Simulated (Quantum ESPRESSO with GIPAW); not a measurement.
# 19F and 23Na NMR of K2NaYF6, calculated, part 2 of 2

Wanted: NMR shieldings for each site of K2NaYF6.

Quantum ESPRESSO with GIPAW; PBEsol.

So far. Step 2 (Ground state): It converged in 13 cycles to an estimated accuracy of 4e-12 Ry, on 4 irreducible k-points.

## 3. GIPAW: job nmr

Level of this step: DFT, PBEsol, plane-wave PAW (pslibrary 1.0.0 recipes), scalar-relativistic, GIPAW shieldings (Quantum ESPRESSO with GIPAW).

The job finds the current that a weak uniform field induces (applied as a long wave, q_gipaw) and the field that this current makes at each nucleus. On atoms with p or d valence electrons much of the paramagnetic part arises close to the nucleus, where the PAW partial waves rebuild the true states. pawproj makes the reconstruction use the PAW data sets' own projectors.

File nmr.in:

```
&inputgipaw
  job = 'nmr'
  prefix = 'x'
  tmp_dir = './tmp/'
  restart_mode = 'from_scratch'
  verbosity = 'low'
  q_gipaw = 0.01
  spline_ps = .true.
  conv_threshold = 1.0d-11
  use_nmr_macroscopic_shape = .false.
  pawproj(1) = .true.
  pawproj(2) = .true.
  pawproj(3) = .true.
  pawproj(4) = .true.
/
```

On the command line:

```bash
mpirun -np 4 gipaw.x -in nmr.in > nmr.out
```

The log of the run:

```text
[banner, memory and clock lines left out]
[a note of our patched build left out]

     Parallelizing q-star over 1 images

     IMPORTANT: XC functional enforced from input :
     Exchange-correlation= PBESOL
                           (   1   4  10   8   0   0   0)
     Any further DFT definition will be discarded
     Please, verify this is what you really want

[...]
projs nearly linearly dependent: l=0  n1,n2= 1, 2  s=  0.99281050
[...]
projs nearly linearly dependent: l=0  n1,n2= 1, 2  s=  0.99583929
[...]
alpha_pv=     92.4585 eV

     spline_ps is .false., expect some extrapolation errors

     q-space interpolation up to    90.00 Rydberg

     GIPAW job: nmr
     NMR macroscopic correction: no
[...]
Computing the magnetic susceptibility     isolve=0    ethr=  0.1000E-10
     Starting from scratch
     k-point #    1 of     4      pool #  1    cpu time:       2.4
[...]
End of magnetic susceptibility calculation

     f-sum rule (1st term):
           -72.3850          0.0000          0.0000
             0.0000        -72.3850          0.0000
             0.0000          0.0000        -72.3850

     f-sum rule (2nd term):
            -2.7876         -0.0000         -0.0000
            -0.0000         -2.7876         -0.0000
            -0.0000         -0.0000         -2.7876

     f-sum rule (should be   -75.1691):
           -75.1726          0.0000          0.0000
             0.0000        -75.1726          0.0000
             0.0000          0.0000        -75.1726

[... susceptibilities left out ...]
     Contributions to the NMR chemical shifts: -------------------------------

     Macroscopic shape contribution in ppm:                    0.00
             0.0000          0.0000          0.0000
             0.0000          0.0000          0.0000
             0.0000          0.0000          0.0000

     Core contribution in ppm:

     Atom  1  Y   pos: (  0.000000  0.000000  0.000000)  core sigma:        3553.05
     Atom  2  K   pos: (  0.353553  0.353553  0.353553)  core sigma:        1192.38
     Atom  3  K   pos: (  1.060660  1.060660  1.060660)  core sigma:        1192.38
     Atom  4  Na  pos: (  0.707107  0.707107  0.707107)  core sigma:         376.66
     Atom  5  F   pos: (  0.707107  0.707107  1.071683)  core sigma:         305.83
     Atom  6  F   pos: (  0.707107  1.071683  0.707107)  core sigma:         305.83
     Atom  7  F   pos: (  0.707107  0.342530  0.707107)  core sigma:         305.83
     Atom  8  F   pos: (  1.071683  0.707107  0.707107)  core sigma:         305.83
     Atom  9  F   pos: (  0.707107  0.707107  0.342530)  core sigma:         305.83
     Atom 10  F   pos: (  0.342530  0.707107  0.707107)  core sigma:         305.83

     Bare contribution in ppm:

     Atom  1  Y   pos: (  0.000000  0.000000  0.000000)  bare sigma:          67.51
[...]
Atom  2  K   pos: (  0.353553  0.353553  0.353553)  bare sigma:         128.28
[...]
Atom  3  K   pos: (  1.060660  1.060660  1.060660)  bare sigma:         128.28
[...]
Atom  4  Na  pos: (  0.707107  0.707107  0.707107)  bare sigma:         126.72
[...]
Atom  5  F   pos: (  0.707107  0.707107  1.071683)  bare sigma:          78.46
[...]
Atom  6  F   pos: (  0.707107  1.071683  0.707107)  bare sigma:          78.46
[...]
Atom  7  F   pos: (  0.707107  0.342530  0.707107)  bare sigma:          78.46
[...]
Atom  8  F   pos: (  1.071683  0.707107  0.707107)  bare sigma:          78.46
[...]
Atom  9  F   pos: (  0.707107  0.707107  0.342530)  bare sigma:          78.46
[...]
Atom 10  F   pos: (  0.342530  0.707107  0.707107)  bare sigma:          78.46
[...]
Diamagnetic contribution in ppm:

     Atom  1  Y   pos: (  0.000000  0.000000  0.000000)  dia sigma:         -28.32
[...]
Atom  2  K   pos: (  0.353553  0.353553  0.353553)  dia sigma:          -3.50
[...]
Atom  3  K   pos: (  1.060660  1.060660  1.060660)  dia sigma:          -3.50
[...]
Atom  4  Na  pos: (  0.707107  0.707107  0.707107)  dia sigma:         108.21
[...]
Atom  5  F   pos: (  0.707107  0.707107  1.071683)  dia sigma:          43.01
[...]
Atom  6  F   pos: (  0.707107  1.071683  0.707107)  dia sigma:          43.01
[...]
Atom  7  F   pos: (  0.707107  0.342530  0.707107)  dia sigma:          43.01
[...]
Atom  8  F   pos: (  1.071683  0.707107  0.707107)  dia sigma:          43.01
[...]
Atom  9  F   pos: (  0.707107  0.707107  0.342530)  dia sigma:          43.01
[...]
Atom 10  F   pos: (  0.342530  0.707107  0.707107)  dia sigma:          43.01
[...]
Paramagnetic contribution in ppm:

     Atom  1  Y   pos: (  0.000000  0.000000  0.000000)  para sigma:       -2008.24
[...]
Atom  2  K   pos: (  0.353553  0.353553  0.353553)  para sigma:        -173.79
[...]
Atom  3  K   pos: (  1.060660  1.060660  1.060660)  para sigma:        -173.79
[...]
Atom  4  Na  pos: (  0.707107  0.707107  0.707107)  para sigma:         600.14
[...]
Atom  5  F   pos: (  0.707107  0.707107  1.071683)  para sigma:         115.41
[...]
Atom  6  F   pos: (  0.707107  1.071683  0.707107)  para sigma:         115.41
[...]
Atom  7  F   pos: (  0.707107  0.342530  0.707107)  para sigma:         115.41
[...]
Atom  8  F   pos: (  1.071683  0.707107  0.707107)  para sigma:         115.41
[...]
Atom  9  F   pos: (  0.707107  0.707107  0.342530)  para sigma:         115.41
[...]
Atom 10  F   pos: (  0.342530  0.707107  0.707107)  para sigma:         115.41
[...]
Paramagnetic US occ-occ contribution in ppm:

     Atom  1  Y   pos: (  0.000000  0.000000  0.000000)  para_oo sigma:         -17.44
[...]
Atom  2  K   pos: (  0.353553  0.353553  0.353553)  para_oo sigma:          -0.44
[...]
Atom  3  K   pos: (  1.060660  1.060660  1.060660)  para_oo sigma:          -0.44
[...]
Atom  4  Na  pos: (  0.707107  0.707107  0.707107)  para_oo sigma:          -2.62
[...]
Atom  5  F   pos: (  0.707107  0.707107  1.071683)  para_oo sigma:           0.28
[...]
Atom  6  F   pos: (  0.707107  1.071683  0.707107)  para_oo sigma:           0.28
[...]
Atom  7  F   pos: (  0.707107  0.342530  0.707107)  para_oo sigma:           0.28
[...]
Atom  8  F   pos: (  1.071683  0.707107  0.707107)  para_oo sigma:           0.28
[...]
Atom  9  F   pos: (  0.707107  0.707107  0.342530)  para_oo sigma:           0.28
[...]
Atom 10  F   pos: (  0.342530  0.707107  0.707107)  para_oo sigma:           0.28
[...]
Paramagnetic US L_R Q_R contribution in ppm:

     Atom  1  Y   pos: (  0.000000  0.000000  0.000000)  para_lq sigma:         889.82
[...]
Atom  2  K   pos: (  0.353553  0.353553  0.353553)  para_lq sigma:         105.07
[...]
Atom  3  K   pos: (  1.060660  1.060660  1.060660)  para_lq sigma:         105.07
[...]
Atom  4  Na  pos: (  0.707107  0.707107  0.707107)  para_lq sigma:        -661.87
[...]
Atom  5  F   pos: (  0.707107  0.707107  1.071683)  para_lq sigma:        -313.52
[...]
Atom  6  F   pos: (  0.707107  1.071683  0.707107)  para_lq sigma:        -313.52
[...]
Atom  7  F   pos: (  0.707107  0.342530  0.707107)  para_lq sigma:        -313.52
[...]
Atom  8  F   pos: (  1.071683  0.707107  0.707107)  para_lq sigma:        -313.52
[...]
Atom  9  F   pos: (  0.707107  0.707107  0.342530)  para_lq sigma:        -313.52
[...]
Atom 10  F   pos: (  0.342530  0.707107  0.707107)  para_lq sigma:        -313.52
[...]
Total NMR chemical shifts in ppm: ---------------------------------------
     (adopting the Simpson convention for anisotropy and asymmetry)-----------

     Atom  1  Y   pos: (  0.000000  0.000000  0.000000)  Total sigma:        2456.39
          2456.3872          0.0000          0.0000
             0.0000       2456.3872          0.0000
             0.0000          0.0000       2456.3872

     Y       1    anisotropy:      0.00    eta:    0.0000
[...]
Atom  2  K   pos: (  0.353553  0.353553  0.353553)  Total sigma:        1247.99
          1247.9944          0.0000          0.0000
             0.0000       1247.9944          0.0000
            -0.0000          0.0000       1247.9944

     K       2    anisotropy:     -0.00    eta:    0.0000
[...]
Atom  3  K   pos: (  1.060660  1.060660  1.060660)  Total sigma:        1247.99
[... its tensor is left out ...]
     Atom  4  Na  pos: (  0.707107  0.707107  0.707107)  Total sigma:         547.25
           547.2494          0.0000          0.0000
             0.0000        547.2494          0.0000
             0.0000          0.0000        547.2494

     Na      4    anisotropy:      0.00    eta:    0.0000
[...]
Atom  5  F   pos: (  0.707107  0.707107  1.071683)  Total sigma:         229.47
           158.1035         -0.0000         -0.0000
            -0.0000        158.1035         -0.0000
            -0.0000         -0.0000        372.2100

     F       5    anisotropy:    214.11    eta:    0.0000
[...]
Atom  6  F   pos: (  0.707107  1.071683  0.707107)  Total sigma:         229.47
[... its tensor is left out ...]
     Atom  7  F   pos: (  0.707107  0.342530  0.707107)  Total sigma:         229.47
[... its tensor is left out ...]
     Atom  8  F   pos: (  1.071683  0.707107  0.707107)  Total sigma:         229.47
[... its tensor is left out ...]
     Atom  9  F   pos: (  0.707107  0.707107  0.342530)  Total sigma:         229.47
[... its tensor is left out ...]
     Atom 10  F   pos: (  0.342530  0.707107  0.707107)  Total sigma:         229.47
[... its tensor is left out ...]
```

Wall time 7.3 min (4 MPI ranks of Arm Neoverse V1, shared host); peak memory 0.88 GiB.

The f-sum rule is met to 0.0035 of 75.2 (0.005 %). Converged shieldings require that this miss be small, but a small miss does not prove them.

From the symmetric part of each tensor, with principal values σ11 ≤ σ22 ≤ σ33: σ_iso is their mean, the span is σ33 − σ11 and the skew 3(σ_iso − σ22)/span. (gipaw.x prints an anisotropy in another convention.)

| site | atom no. | atoms in cell | σ_iso (ppm) | span (ppm) | skew |
| --- | --- | --- | --- | --- | --- |
| Y | 1 | 1 | 2456.4 | 0.0 | - |
| K | 2 | 2 | 1248.0 | 0.0 | - |
| Na | 4 | 1 | 547.2 | 0.0 | - |
| F | 5 | 6 | 229.5 | 214.1 | 1.00 |

The macroscopic shape term is switched off. For a spherical sample the valence susceptibility of this run would add about 7 ppm to every site, a rough estimate, since the susceptibility converges slowly and lacks part of the PAW terms. Differences within the crystal don't depend on it, but shieldings of different compounds can't be compared to better than a few ppm without it.

Y, K and Na sit on cubic site symmetry, where the tensor must be isotropic. An axis of order three or more runs through F, so two principal values coincide and the skew is ±1. In this run the largest span is that of F (site symmetry 4mm), with principal values 158.1, 158.1 and 372.2 ppm.

## 4. From shieldings to shifts

A shielding is counted from the bare nucleus and a shift from a reference compound, with the opposite sign. A fitted line does better than one reference, as its slope takes up part of the functional's error.

To turn shieldings into shifts, lines fitted to measured solids are used. 19F: δ = (90.6 − σ) / 1.258, zero at CFCl3, fitted to 14 measured values, from BaF2, BaLiF3, CdF2, InF3, K3YF6, KF, LiF, MgF2 and NaF and others, with a scatter of 7.1 ppm r.m.s. (CaF2 and ScF3 fall off this line, as semilocal functionals put their cations' empty d or f shells too low, and are left out), on σ without the shape term. Kinds of site that fitted badly were split off after the misses were seen, so the scatter is that of the points kept.

Covalently bonded atoms count as neighbours within 1.18 times the sum of their radii. Otherwise a cation's neighbours lie within 1.2 times its shortest bond (1.3 for large cations, each anion's radius taken off where they differ), and an anion's are the cations that count it.

| site | atom no. | atoms in cell | surroundings | bonds (Å) | δ_iso (ppm) |
| --- | --- | --- | --- | --- | --- |
| Y | 1 | 1 | YF6 | 2.160 | - |
| K | 2 | 2 | KF12 | 3.153 | - |
| Na | 4 | 1 | NaF6 | 2.299 | - |
| F | 5 | 6 | bound to YNaK4 | 2.16 to 3.15 | -110.5 |

Simulated spectrum: 19F MAS at 100 kHz, 14.1 T (565.1 MHz), lines broadened by 2 ppm; rigid lattice, with dipolar and J couplings left out. Its lines over 1.5 % of the strongest:

| δ (ppm) | area |
| --- | --- |
| 66.5 | 0.03 |
| -110.5 | 1.00 |
| -287.4 | 0.03 |

Spinning sidebands lie 177.0 ppm apart.

## 5. Cost against result

Each row names what was changed: another mesh tests the sampling of the zone; GIPAW's default projectors test the reconstruction.

Changes of σ_iso (ppm) against the run above (PBEsol, cutoffs 75 and 450 Ry, mesh 3×3×3, 32 min). Times are CPU times of pw.x and gipaw.x together, on 4 MPI ranks of Arm Neoverse V1, shared host; on a shared host they are rough.

| run | CPU time | f-sum miss | Y | K | Na | F |
| --- | --- | --- | --- | --- | --- | --- |
| mesh 4×4×4 | 62 min | 0.0025 | +0.2 | +0.1 | +0.1 | +0.2 |
| GIPAW's own projectors | 33 min | 0.0035 | +0.9 | -0.1 | -18.4 | -0.8 |

The largest move is -18.4 ppm, on Na, from GIPAW's own projectors.

## 6. Summary of results

| Item | Value |
| --- | --- |
| 19F shift | -110.5 ppm |
| 23Na shielding without shape term | 547.2 ppm |
| 89Y shielding without shape term | 2456.4 ppm |
| 39K shielding without shape term | 1248.0 ppm |

In words: 19F has one site (bound to YNaK4), with isotropic shift -110.5 ppm. Going to mesh 4×4×4 changes no isotropic shielding by more than 0.16 ppm, so the main run is converged in that respect. A higher cutoff was not carried through on these files. The scalar-relativistic files are used with non-relativistic response operators, which weighs most on the heavy atoms' own shieldings. This build of gipaw.x prints that it is not audited and that its numbers are no references by themselves. It also reports spline_ps as false although the input sets it; why was not traced.

[Banner, clock, file and message-heading lines were taken out of the pw.x and gipaw.x logs.]

[Logs are printed without paths, hosts, clocks, repeated set-up lines and the standing remarks that a program may print on its own settings, such as how far it seeks lower states.]

[Hosts, paths, dates, database ids (printed as entryN), source tags and the programs' standing remarks are cut or masked in the printed files.]

[Where no reference line passes its bar on scatter, no shift is given, so a measured shift of this compound may stand uncompared.]

[This study's Quantum ESPRESSO runs used a patched development version (8.0dev).]
